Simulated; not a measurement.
# Angle-resolved view of monolayer H-MoTe2, strain +1 %, part 3 of 3

How far below the vacuum do the levels of monolayer H-MoTe2, strain +1 % lie, and where along the normal do they sit? Spin–orbit coupling is left out of the bands unless a step names it.

DFT, PBEsol, plane-wave PAW, scalar-relativistic; PAW set soft_1.

So far, gap on the k-mesh (eV): step 2 (the crystal that the slab is cut from) 0.737.

### Step 4. Layer-resolved bands, DOS and potential (continued)

Shapes are the site's partial DOS without matrix elements, which overweights lines from ligand s bands. Table of intensity, Mo L-beta2 by emission energy less the core level's binding energy, zero at the valence-band maximum; read off at these points:

emission energy less the core level's binding energy (eV), intensity, Mo L-beta2 (% of the unpolarised maximum) and a bar:
```
   -14.00        2.0 
   -13.50        2.4 
   -13.00        3.0 
   -12.50        4.0 #
   -12.00        5.4 #
   -11.50        7.4 ##
   -11.00        9.7 ##
   -10.50       10.9 ###
   -10.00        9.9 ##
    -9.50        8.0 ##
    -9.00        6.8 #
    -8.50        6.4 #
    -8.00        6.8 #
    -7.50        7.7 ##
    -7.00        9.2 ##
    -6.50       11.9 ###
    -6.00       16.2 ####
    -5.50       23.4 #######
    -5.00       33.8 ##########
    -4.50       45.2 #############
    -4.00       53.9 ################
    -3.50       63.2 ###################
    -3.00       74.3 ######################
    -2.50       85.0 #########################
    -2.00       93.2 ############################
    -1.50       99.0 ##############################
    -1.25      100.0 ##############################
    -1.00       99.1 ##############################
    -0.50       89.9 ###########################
     0.00       66.9 ####################
     0.50       42.4 ############
     1.00       26.8 ########
```

Window up to 5.8 eV. Shell moments, by row:

```tsv
element	shell	occupied states an atom	centre of occupied part (eV)	rms width of occupied part (eV)	centre up to the window's top (eV)	rms width up to the window's top (eV)
Te	5s	1.803	-10.1	2.521	-9.302	3.99
Te	5p	3.996	-2.774	1.819	-1.122	2.999
Mo	5s	0.5831	-7.716	4.153	-2.04	6.809
Mo	5p*	0.2713	-3.05	2.911	3.976	2.796
Mo	4d	5.539	-2.442	2.351	-0.4099	2.989
```

Shapes are the site's partial DOS without matrix elements, which overweights lines from ligand s bands. Emission peaks, by row:

```tsv
line	energy (eV)	height (%)
Mo L-beta2	-10.48	10.97
Mo L-beta2	-1.228	100
```

The broadened DOS, unweighted empty DOS by E, zero at the valence-band maximum; read off at these points:

```tsv
E (eV)	broadened DOS, unweighted empty DOS (states/eV/cell)
-0.95	0
-0.75	0
-0.55	0
-0.35	0
-0.05	0
0.05	4.7e-6
0.15	3.0e-5
0.35	7.3e-4
0.55	0.00982
0.75	0.0788
0.95	0.406
1.15	1.35
1.45	3.50
1.65	4.07
1.85	3.83
2.05	3.61
2.25	3.40
2.45	2.64
2.65	1.88
2.85	1.51
3.15	1.66
3.35	2.34
3.55	2.94
3.75	2.63
3.95	1.68
4.15	1.06
4.35	0.934
4.65	1.15
4.85	1.53
5.05	1.79
5.25	1.75
```

The spectra weight each projected shell by its atomic cross section (Dirac–Hartree–Slater) and angular factor, for linear light with the analyser at 0° from the polarisation. Broadening, on top of any smearing of the DOS itself: a Gaussian of 0.35 eV and a Lorentzian of 0.2 eV plus 0.03 times the binding energy (full widths), Fermi edge at 77 K. Each atom is damped by exp[−depth/(λ cos θ)], θ = 0° from the normal, λ from the universal curve. Curves are cut 10 eV under the photon energy, above any shell that the free atom's threshold puts out of reach, or at the lower edge of the window: 11.2 eV at 21.2 eV, 14.4 eV at 60 eV, 14.4 eV at 1486.7 eV, 14.4 eV at 2150 eV and 14.4 eV at 8047.8 eV. A star in tables and legends marks shells that hold the states left over by the projection (1.1 % of the filled ones), a stand-in for orbitals that the files don't project on. Dipole terms alone, which is rough above 3 keV; no background, satellites or final-state effects.

How the area divides among the shells (%):

```tsv
shell	21.2 eV	60 eV	1486.7 eV	2150 eV	8047.8 eV
Te 5s	0.2	14.2	27.1	31.7	53.4
Te 5p	46.8	11.7	40.6	44.9	41.0
Mo 5s	0.0	0.8	1.1	1.3	2.0
Mo 4d	52.9	72.7	30.8	21.7	3.4
```

Regions along c: top from 10.6 to 15.1 Å, middle from 8.7 to 9.9 Å.

States with weight above 0.08 nearest the zero at K of the zone, within the window kept, -5.4 to 4.2 eV (levels that the program groups as degenerate share a row):

```tsv
E (eV)	weight, total	weight, top	weight, middle
-4.33	1.00	0.31	0.07
-3.79	1.00	0.28	0.17
-2.93	1.00	0.24	0.37
-2.87	1.00	0.39	0.03
-1.63	1.00	0.24	0.24
0.00	1.00	0.08	0.72
1.04	1.00	0.03	0.64
2.01	1.00	0.23	0.37
2.58	1.00	0.09	0.67
4.15	1.00	0.14	0.40
```

States with weight above 0.08 nearest the zero at Γ of the zone, within the window kept, -5.4 to 4.2 eV (levels that the program groups as degenerate share a row):

```tsv
E (eV)	weight, total	weight, top	weight, middle
-4.96	1.00	0.22	0.38
-1.74	2.00	0.14	1.27
-1.58	1.00	0.32	0.07
-0.92	2.00	0.20	0.81
-0.35	1.00	0.16	0.33
3.11	2.00	0.61	0.31
3.43	2.00	0.64	0.47
```

States with weight above 0.08 nearest the zero at M of the zone, within the window kept, -5.4 to 4.2 eV (levels that the program groups as degenerate share a row):

```tsv
E (eV)	weight, total	weight, top	weight, middle
-3.33	1.00	0.21	0.41
-2.33	1.00	0.17	0.29
-1.51	1.00	0.28	0.19
-0.71	1.00	0.14	0.44
-0.35	1.00	0.29	0.17
1.41	1.00	0.05	0.78
1.76	1.00	0.06	0.65
3.39	1.00	0.20	0.30
3.80	1.00	0.27	0.31
4.00	1.00	0.26	0.29
```

The largest force component on a free atom is 0.076 eV/Å. The relaxation held a dispersion term that this run leaves out, so the two needn't agree; the term doesn't enter the levels.

### Step 5. Results

| Item | Value |
| --- | --- |
| ionisation potential | 5.02 eV |
| electron affinity (Kohn–Sham) | 3.97 eV |

**Reading.** The valence top of monolayer H-MoTe2, strain +1 % lies 5.02 eV below the vacuum and the lowest empty level 3.97 eV. The gap on the path is direct at K. The scalar-relativistic gap is 0.31 eV wider than in the crystal as given, the usual direction, since the bands that disperse along the stacking narrow in few sheets; relaxation of the sheet may add to it. At 21.2 eV the valence spectrum has its highest listed peaks within 10.8 eV at 0.6 eV (Mo 4d), 1.3 eV (Mo 4d), 2.5 eV (Mo 4d), 3.2 eV (Te 5p) and 4.4 eV (Te 5p). At 1486.7 eV the valence spectrum has its highest listed peaks within 13 eV at 0.6 eV (Mo 4d), 1.3 eV (Te 5p), 2.6 eV (Te 5p), 3.3 eV (Te 5p) and 10.6 eV (Te 5s). The shell named is the one with most of the intensity, cross sections included, not always the one with most states there. In the main run, from 1486.7 eV towards hard X-rays the Te 5s share grows by 26 points, as its cross section falls more slowly with photon energy than those of the shells it gains on. The strain counts from the parent's lattice, not from this functional's own. Spin–orbit coupling is left out, which matters for the heavy atoms here. The affinity uses the Kohn–Sham gap, which is too small, so the true affinity is lower and the true ionisation potential usually higher.

What the underlying runs cost (Te2Mo, cutoff 420 eV), all on 4 threads of Arm Neoverse V1, shared host:

| run | level | atoms | k-mesh | dense mesh | wall time |
| --- | --- | --- | --- | --- | --- |
| SCF and DOS | PBEsol | 6 | 12×12×2 | 12×12×4 | 12 s |
| relaxation of atoms | PBEsol+D3(BJ) | 3 | 6×6×1 | – | 3.8 s |
| SCF, states at listed k-points and DOS | PBEsol | 3 | 12×12×1 | – | 11 s |

[Logs are printed without paths, hosts, clocks, repeated set-up lines and the standing remarks that a program may print on its own settings, such as how far it seeks lower states.]

[Hosts, paths, dates, database ids (printed as entryN), source tags and the programs' standing remarks are cut or masked in the printed files.]

[Maps of the electrostatic potential energy from the program leave out the sawtooth potential of an applied field or a dipole correction, so their vacuum need not be flat; work functions include it.]
